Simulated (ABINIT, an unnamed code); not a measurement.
# Excitons of PbBrCl (P4/nmm): kernels and approximations, part 3 of 3

Aim: the absorption spectrum of PbBrCl (P4/nmm) with electron-hole interaction, and what each part of the kernel does.

ABINIT 10.8.3 and the unnamed code; LDA and many-body steps on it, plane waves. Known limits of the many-body steps: not at the basis limit; exchange with frozen shells missing; no spin-orbit coupling; coarse k mesh; bindings not settled in the k mesh.

So far. Step 12 (Empty states on the mesh, 4×4×2 mesh, 46 bands): On this mesh the gap is 3.092 eV.

### Step 13. Denser, shifted k mesh (4×4×2)

This step: Bethe-Salpeter equation on LDA with a scissors shift, plane waves, norm-conserving pseudopotentials.

The input, run.abi:

```
acell 3*1.0 Angstrom
rprim 
  4.703055000000 0.000000000000 0.000000000000
  0.000000000000 4.703055000000 0.000000000000
  0.000000000000 0.000000000000 7.902407000000
ntypat 3
znucl 82 35 17
natom 6
typat 1 1 2 2 3 3
xred 
  0.500000000000 0.000000000000 0.766938000000
  0.000000000000 0.500000000000 0.233062000000
  0.000000000000 0.500000000000 0.635174000000
  0.500000000000 0.000000000000 0.364826000000
  0.000000000000 0.000000000000 0.000000000000
  0.500000000000 0.500000000000 0.000000000000
pp_dirpath "pseudos"
pseudos "Pb.upf, Br.upf, Cl.upf"
ecut 24
ngkpt 4 4 2
nshiftk 1
shiftk 0.11 0.21 0.31
kptopt 3
chksymbreak 0
istwfk *1
occopt 1
irdwfk 1
optdriver 99
bs_calctype 1
mbpt_sciss 1.075 eV
bs_loband 17
nband 35
bs_exchange_term 1
bs_coulomb_term 21
bs_coupling 0
bs_algorithm 2
bs_freq_mesh 0 10 0.1 eV
zcut 0.15 eV
ecuteps 3
ecutwfn 12
inclvkb 2
mdf_epsinf 6.1
irdden 1
bs_haydock_niter 300
bs_haydock_tol -0.02 0
indata_prefix "in"
outdata_prefix "out"
tmpdata_prefix "tmp"
```

Command:

```console
OMP_NUM_THREADS=1 mpirun -n 4 abinit run.abi > log
```

Numbers of over 12 decimals in the logs are rounded to 6 here.

The program printed:

```text
.Version 10.8.3 of ABINIT. v10.8.2 released Aug 2026.

 Symmetries : space group P4/n m m (#129); Bravais tP (primitive tetrag.)
[... echo of the input left out ...]
== DATASET  1 ==================================================================
-   mpi_nproc: 4, omp_nthreads: 1 (-1 if OMP is not activated)

--- !DatasetInfo
iteration_state: {dtset: 1, }
dimensions: {natom: 6, nkpt: 32, mband: 35, nsppol: 1, nspinor: 1, nspden: 1, mpw: 2359, }
cutoff_energies: {ecut:  12.0, pawecutdg:  -1.0, }
[...]
0.1000   5.4730   0.0071   4.6112   0.0035   5.1602   0.0055
   0.2000   5.4801   0.0142   4.6147   0.0071   5.1657   0.0110
[...]
0.8000   5.6265   0.0612   4.6871   0.0297   5.2788   0.0468
   0.9000   5.6701   0.0704   4.7082   0.0339   5.3121   0.0536

== END DATASET(S) ==============================================================
================================================================================

 -outvars: echo values of variables after computation  --------
           etotal      0.0000000000E+00
            nband          35
             nkpt          32
          spgroup         129
 [... the other variables as echoed above ...]

 Calculation completed.
```

This step gave:

| Item | Value |
| --- | --- |
| direct gap of the transition levels | 4.218 eV |
| transitions in the window | 2688 |
| Coulomb term of one mesh cell | 0.3780 eV |

The ε₂ has structure finer than the step of the table below, so its rows give means over 0.25 eV, whole bins alone (the curve runs from 0 to 10 eV). Peaks (eV: height): BSE 4.100: 16.0, 5.300: 11.4; no electron-hole interaction 4.800: 10.6, 6.100: 11.3; Kohn-Sham, no shift 3.700: 10.5, 5.000: 11.2.

Mean over the three Cartesian directions of q; broadening 0.15 eV; transition window only. Limits: finite bands, cutoff and mesh; exchange with frozen shells missing; no spin-orbit coupling; coarse k mesh; exciton not shown settled in the k mesh. Table of ε₂ by photon energy; means over each step:

```tsv
photon energy (eV)	BSE	no electron-hole interaction	Kohn-Sham, no shift
0.25	0.0138	0.00892	0.0178
0.50	0.0282	0.0181	0.0365
0.75	0.0437	0.0278	0.0570
1.00	0.0610	0.0383	0.0805
1.25	0.0809	0.0500	0.109
1.50	0.105	0.0634	0.144
1.75	0.134	0.0791	0.192
2.00	0.173	0.0982	0.259
2.25	0.225	0.122	0.361
2.50	0.299	0.153	0.537
2.75	0.411	0.193	0.906
3.00	0.602	0.252	2.03
3.25	0.972	0.339	5.43
3.50	1.93	0.485	9.27
3.75	5.58	0.770	10.1
4.00	13.8	1.55	9.07
4.25	13.2	4.10	8.81
4.50	10.0	8.48	9.22
4.75	9.22	10.2	10.5
5.00	10.2	9.38	11.0
5.25	11.1	8.83	9.52
5.50	10.4	8.98	7.47
5.75	7.88	10.2	5.87
6.00	5.64	11.0	4.38
6.25	4.09	10.2	3.46
6.50	3.06	8.01	2.81
6.75	2.30	6.33	2.17
7.00	1.99	4.82	1.87
7.25	1.55	3.66	1.60
7.50	1.22	3.02	1.32
7.75	1.05	2.34	1.16
8.00	0.947	1.92	1.22
8.25	0.921	1.70	1.23
8.50	0.912	1.38	1.25
8.75	1.07	1.21	1.33
9.00	1.05	1.17	1.17
9.25	1.11	1.25	0.820
9.50	1.40	1.23	0.556
9.75	1.37	1.32	0.367
```

### Step 14. Two recursion steps

run.abi: that of step 13 with these lines changed.

```diff
@@ -19,6 +19,6 @@
 ecut 24
-ngkpt 4 4 2
+ngkpt 2 2 1
 nshiftk 1
-shiftk 0.11 0.21 0.31
-kptopt 3
+shiftk 0 0 0
+kptopt 1
 chksymbreak 0
@@ -30,17 +30,15 @@
 mbpt_sciss 1.075 eV
-bs_loband 17
-nband 35
+bs_loband 19
+nband 34
 bs_exchange_term 1
-bs_coulomb_term 21
+bs_coulomb_term 11
 bs_coupling 0
 bs_algorithm 2
-bs_freq_mesh 0 10 0.1 eV
+bs_freq_mesh 0 8 0.05 eV
 zcut 0.15 eV
-ecuteps 3
+ecuteps 3.6
 ecutwfn 12
 inclvkb 2
-mdf_epsinf 6.1
-irdden 1
-bs_haydock_niter 300
-bs_haydock_tol -0.02 0
+irdscr 1
+bs_haydock_niter 2
 indata_prefix "in"
```

The program printed:

```text
.Version 10.8.3 of ABINIT. v10.8.2 released Aug 2026.

 Symmetries : space group P4/n m m (#129); Bravais tP (primitive tetrag.)
[... echo of the input left out ...]
== DATASET  1 ==================================================================
-   mpi_nproc: 4, omp_nthreads: 1 (-1 if OMP is not activated)

--- !DatasetInfo
iteration_state: {dtset: 1, }
dimensions: {natom: 6, nkpt: 3, mband: 34, nsppol: 1, nspinor: 1, nspden: 1, mpw: 2346, }
cutoff_energies: {ecut:  12.0, pawecutdg:  -1.0, }
electrons: {nelect:   5.60000000E+01, charge:   0.00000000E+00, occopt:   1.00000000E+00, tsmear:   1.00000000E-02, }

 Exciton: Calculation of dielectric properties by solving the Bethe-Salpeter equation
 in frequency domain and reciprocal space on a transitions basis set.
 Based on a program developed by L. Reining, V. Olevano, F. Sottile,
 S. Albrecht, and G. Onida. Incorporated in ABINIT by M. Giantomassi.

.Using double precision arithmetic ; gwpc =  8

[... cell and pseudopotentials left out ...]
--------------------------------------------------------------------------------

 ==== K-mesh for the wavefunctions ====
 Number of points in the irreducible wedge :     3
[... list of points left out ...]
 Together with 16 symmetry operations and time-reversal symmetry
 yields     4 points in the full Brillouin Zone.

 ==== Q-mesh for the screening function ====
 Number of points in the irreducible wedge :     3
[... list of points left out ...]
 Together with 16 symmetry operations and time-reversal symmetry
 yields     4 points in the full Brillouin Zone.

 vcoul_init : cutoff-mode = AUXILIARY_FUNCTION
 q-points for optical limit:   1
     1)      0.000010    0.000020    0.000030
 setmesh: FFT mesh size selected  =    24x   24x   36
[...]
q = (  1.414487  0.000000  0.000000) [r.l.u.]
 q = (  0.000000  1.414487  0.000000) [r.l.u.]
 q = (  0.000000  0.000000  2.376722) [r.l.u.]
 q = (  1.414487  0.000000  0.000000) [r.l.u.]
 q = (  0.000000  1.414487  0.000000) [r.l.u.]
 q = (  0.000000  0.000000  2.376722) [r.l.u.]
 Number of electrons calculated from density =   55.8419; Expected =   56.0000
 average of density, n =  0.047342
 r_s =    1.7148
 omega_plasma =   20.9883 [eV]

. Writing resonant excitonic Hamiltonian on file out_BSR; file size=   0.00 [Gb].
 Writing KS-RPA macroscopic dielectric function without local fields to file: out_RPA_NLF_MDF
 Writing GW-RPA macroscopic dielectric function without local fields to file: out_GW_NLF_MDF
 WARNING: Haydock algorithm did not converge within   2.00E-02 after 2 iterations.
 WARNING: Haydock algorithm did not converge within   2.00E-02 after 2 iterations.
 WARNING: Haydock algorithm did not converge within   2.00E-02 after 2 iterations.
 WARNING: Haydock algorithm did not converge within   2.00E-02 after 2 iterations.
 WARNING: Haydock algorithm did not converge within   2.00E-02 after 2 iterations.
 WARNING: Haydock algorithm did not converge within   2.00E-02 after 2 iterations.
 Writing EXC Macroscopic dielectric function to file: out_EXC_MDF

 Macroscopic dielectric function:
 omega [eV] <KS_RPA_nlf>  <GW_RPA_nlf>  <BSE>
   0.0000   5.4160   0.0000   4.5711   0.0000   4.9831   0.0000
   0.0500   5.4165   0.0033   4.5714   0.0017   4.9833   0.0014
   0.1000   5.4181   0.0066   4.5723   0.0034   4.9840   0.0028
[...]
0.4000   5.4511   0.0267   4.5894   0.0138   4.9979   0.0109
   0.4500   5.4605   0.0301   4.5943   0.0156   5.0018   0.0121

== END DATASET(S) ==============================================================
================================================================================

 -outvars: echo values of variables after computation  --------
           etotal      0.0000000000E+00
            nband          34
             nkpt           3
          spgroup         129
 [... the other variables as echoed above ...]

 Calculation completed.
```

The run ended normally, though the input holds a fault or crude settings.

The fault put into this input: two recursion steps.

### Step 15. The runs together

```tsv
run	mesh	transitions	broadening (eV)	direct gap (eV)	lowest state (eV)	binding (eV)	mesh cell's term (eV)	tallest peak (eV)	height
excitons	2×2×1	384	0.15	4.817	4.108	0.709	0.779	4.70	25.6
triplet (no exchange term)	2×2×1	336	0.15	4.817	3.984	0.834	0.779	-	-
beyond Tamm-Dancoff	2×2×1	336	0.15	4.817	4.110	0.707	0.779	4.70	25.1
model screening	2×2×1	384	0.15	4.817	-	-	0.756	4.70	25.9
denser, shifted k mesh (4×4×2)	4×4×2	2688	0.15	4.218	-	-	0.378	4.10	16.0
denser, shifted k mesh (4×4×2)	4×4×2	2688	0.15	4.218	-	-	0.378	4.10	16.0
```

### Step 16. Results

```
excitons                       : lowest state 4.108 eV (not settled in the k mesh)
triplet (no exchange term)     : lowest state 3.984 eV (not settled in the k mesh)
beyond Tamm-Dancoff            : lowest state 4.110 eV (not settled in the k mesh)
model screening                : tallest peak 4.7 eV
denser, shifted k mesh (4×4×2) : tallest peak 4.1 eV
denser, shifted k mesh (4×4×2) : tallest peak 4.1 eV
```

What this shows: On the 2×2×1 mesh the lowest exciton lies at 4.108 eV, 0.709 eV below the direct gap; one cell of the mesh carries a screened Coulomb term of 0.78 eV by a cubic estimate, rough for this lattice, so this binding is not shown settled. That state is dark or weak; the first strong one lies at 4.130 eV. Bindings below are those of the lowest state. Triplet (no exchange term), against «excitons (2×2×1)»: the lowest state moves by −0.124 eV (keys changed: nband, bs_exchange_term and bs_freq_mesh). Triplets are dark. Beyond Tamm-Dancoff, against «excitons (2×2×1)»: the lowest state stays within 0.01 eV (keys changed: nband, bs_coupling and bs_freq_mesh). Model screening, against «excitons (2×2×1)»: the tallest peak stays (keys changed: bs_coulomb_term, bs_algorithm, irdscr, mdf_epsinf, irdden, bs_haydock_niter and bs_haydock_tol). Denser, shifted k mesh (4×4×2), against «model screening (2×2×1)»: the tallest peak goes from 4.70 eV to 4.10 eV (keys changed: ngkpt, shiftk, kptopt, nband, bs_freq_mesh, ecuteps and the band window). Denser, shifted k mesh (4×4×2), against «denser, shifted k mesh (4×4×2)»: the tallest peak stays. For «beyond Tamm-Dancoff» the program prints the energy to 0.01 eV alone, so further digits and smaller shifts mean nothing. A rigid shift treats all transitions alike. In the G0W0 table the openings from the upper filled bands to the empty bands at the same k run from +1.11 to +1.19 eV (median +1.16), where the shift is +1.07 eV, so peaks stand off by such differences. Lines within a few meV of each other can be one level split by numerical noise, or distinct levels. Screening is static and electronic alone, and only transitions inside the band window count. The 2×2×1 mesh is coarse for this cell, which bears on the long-range parts of exchange and screening. Where an edge is built on 6p states of lead, bismuth or thallium, scalar-relativistic gaps usually stand too wide, by a few tenths to over one eV. The norm-conserving file of at least one element keeps a d shell over frozen s and p shells of the same row. Exchange with those shells is missing from the self-energy, an error of 0.3 to 0.9 eV in cases checked, whose sign depends on which edge lies on those atoms. The many-body steps are scalar-relativistic: spin-orbit coupling is not in them.

[Paths, hosts, dates, memory and timing lines, banners, echoed tables and standing remarks are left out of the program output.]

[Logs are printed without paths, hosts, clocks, repeated set-up lines and the standing remarks that a program may print on its own settings, such as how far it seeks lower states.]

[Runs of the session that timed out or met a known fault of the program may be left out.]

[Hosts, paths, dates, database ids (printed as entryN), source tags and the programs' standing remarks are cut or masked in the printed files.]

[G0W0 gaps are taken among the corrected bands and points alone; a level outside them can change the order at an edge.]

[Where the unnamed code stands beside ABINIT at settings called matched, ABINIT's density can come from a denser mesh and the files from another edition; pairs whose starting gaps differed by over 0.03 eV were left out, so agreement reads better than it is.]
